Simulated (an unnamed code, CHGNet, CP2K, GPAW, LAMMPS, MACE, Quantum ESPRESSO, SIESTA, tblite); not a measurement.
**Other levels on liquid 68SiO2-16Al2O3-8K2O-8MgO (mol %) at 2500 K (81 atoms)**

Density of this cell: 2.63 g/cm³. The cell holds 81 atoms: 17 Si, 8 Al, 4 K, 2 Mg and 50 O. Its edges and angles: a = 10.241 Å, b = 10.241 Å, c = 10.241 Å, α = 90.0°, β = 90.0°, γ = 90.0°. 81 atoms (17 Si, 8 Al, 4 K, 2 Mg, 50 O) placed at random at 2.46 g/cm³, melted at 4000 K for 10 ps at fixed volume with the Morse and Coulomb pair potential with partial charges (Pedone, Malavasi, Menziani, Cormack and Segre, J. Phys. Chem. B 110, 11780 (2006)). Snapshot at the end of a hold of 10 ps at 2500 K and zero pressure.

Geometry: as in the input.

The reference, a calculation:

| Item | Value |
| --- | --- |
| method | Kohn-Sham DFT, PBE, SSSP efficiency 1.3.0 pseudopotentials, plane waves (Quantum ESPRESSO 7.5); sssp-pbe-1.3.0-efficiency, cutoffs 60/480 Ry, Γ point |
| r.m.s. force component | 3.545 eV/Å |
| longest force | 19.82 eV/Å |
| pressure | 9.687 GPa |
| gap (highest filled to lowest empty level) | 1.604 eV |
| time | 2.4 min on 4 MPI ranks of Arm Neoverse V2, shared host |
| CPU time | 9.5 min |

Q: Estimate the differences from the reference.
- CP2K PBE, DZVP-MOLOPT-SR, 1200/60 Ry, TC2 filter 1e-03, SCF 1e-04 (CP2K 2026.2; 4 MPI ranks)
- SIESTA PBE, DZP, shift 0.01 Ry, mesh 500 Ry (SIESTA 5.4.2; 2 MPI ranks)
- tblite GFN1-xTB (tblite 0.8.0; 1 thread)
- CP2K PBE, DZVP-MOLOPT-SR, 1200/60 Ry, OT DIIS (CP2K 2026.2; 4 MPI ranks)
- SIESTA PBE, DZ, shift 0.01 Ry, mesh 500 Ry (SIESTA 5.4.2; 2 MPI ranks)
- CP2K PBE, SZV-MOLOPT-SR, 1200/60 Ry, OT DIIS (CP2K 2026.2; 2 threads)
- CP2K PBE, DZVP-MOLOPT-SR, 1200/60 Ry, TC2 filter 1e-05, SCF 1e-06 (CP2K 2026.2; 4 MPI ranks)
- CP2K GFN1-xTB, OT DIIS (CP2K 2026.2; 1 thread)
- GPAW PBE, LCAO dzp, h 0.18 Å, other mixer settings (GPAW 26.7.0; 2 MPI ranks)
- CHGNet r2SCAN potential (CHGNet r2SCAN; 1 thread)

Differences are against the plane-wave reference, forces as r.m.s. over components; share is that over the reference's r.m.s. force, slope the least-squares factor from reference forces to these. Total energies of different programs have different zeros and aren't compared.

```tsv
run	Δ force, r.m.s. (meV/Å)	share (%)	slope	Δ pressure (GPa)	Δ gap (eV)	cores	CPU time	memory (GiB)
reference	-	-	-	-	-	4	9.5 min	3.3
CP2K PBE, DZVP-MOLOPT-SR, 1200/60 Ry, TC2 filter 1e-03, SCF 1e-04 (coarse)	597	16.8	0.998	-0.722	-	4	-	-
SIESTA PBE, DZP, shift 0.01 Ry, mesh 500 Ry	219	6.17	1.032	1.99	-0.221	2	-	-
tblite GFN1-xTB	639	18.0	0.928	0.574	-	1	-	-
CP2K PBE, DZVP-MOLOPT-SR, 1200/60 Ry, OT DIIS	181	5.10	0.969	-0.470	-0.143	4	-	-
SIESTA PBE, DZ, shift 0.01 Ry, mesh 500 Ry (coarse)	1106	31.2	1.176	12.2	-0.370	2	-	-
CP2K PBE, SZV-MOLOPT-SR, 1200/60 Ry, OT DIIS (coarse)	1318	37.2	1.205	19.8	-1.05	2	-	-
CP2K PBE, DZVP-MOLOPT-SR, 1200/60 Ry, TC2 filter 1e-05, SCF 1e-06	232	6.55	0.974	-0.395	-	4	-	-
CP2K GFN1-xTB, OT DIIS	1729	48.8	0.986	-99.6	-	1	-	-
GPAW PBE, LCAO dzp, h 0.18 Å, other mixer settings	416	11.7	1.079	-	-0.193	2	-	-
CHGNet r2SCAN potential	430	12.1	0.915	-5.05	-	1	-	-
```

Rows marked coarse were listed beforehand as settings not expected to be converged; some can still land near the reference.

CPU time is summed over cores on a shared host, where runs went side by side, so it is rough. Memory under MPI is the largest rank's times the ranks.

The PBE runs in local orbitals, coarse settings apart, differ by 5.1 % (CP2K PBE, DZVP-MOLOPT-SR, 1200/60 Ry, OT DIIS) to 12 % (GPAW PBE, LCAO dzp, h 0.18 Å, other mixer settings); basis, grid and potentials can all enter. Tight binding differs by 18 % (tblite GFN1-xTB) to 49 % (CP2K GFN1-xTB, OT DIIS); it is another model, with fitted parameters of its own, and the xTB methods hold dispersion. Machine-learned potentials differ by 12 % (CHGNet r2SCAN potential); they were trained on other programs' data, some at another functional. Runs with settings chosen to be coarse differ by 17 % (CP2K PBE, DZVP-MOLOPT-SR, 1200/60 Ry, TC2 filter 1e-03, SCF 1e-04) to 37 % (CP2K PBE, SZV-MOLOPT-SR, 1200/60 Ry, OT DIIS), their programs' other errors included. Periodic xTB results under one method name differ between programs and library versions. Machine-learned potentials mimic data converged in k, so the reference's own k-point error enters their differences. The network of bonds at the start is that of the classical potential that made the cell, and needn't be the one that DFT or experiment would give. The electronic-structure runs sample only Γ, in a cell whose shortest periodic width is 10 Å.

[Logs are printed without paths, hosts, clocks, repeated set-up lines and the standing remarks that a program may print on its own settings, such as how far it seeks lower states.]

[Hosts, paths, dates, database ids (printed as entryN), source tags and the programs' standing remarks are cut or masked in the printed files.]
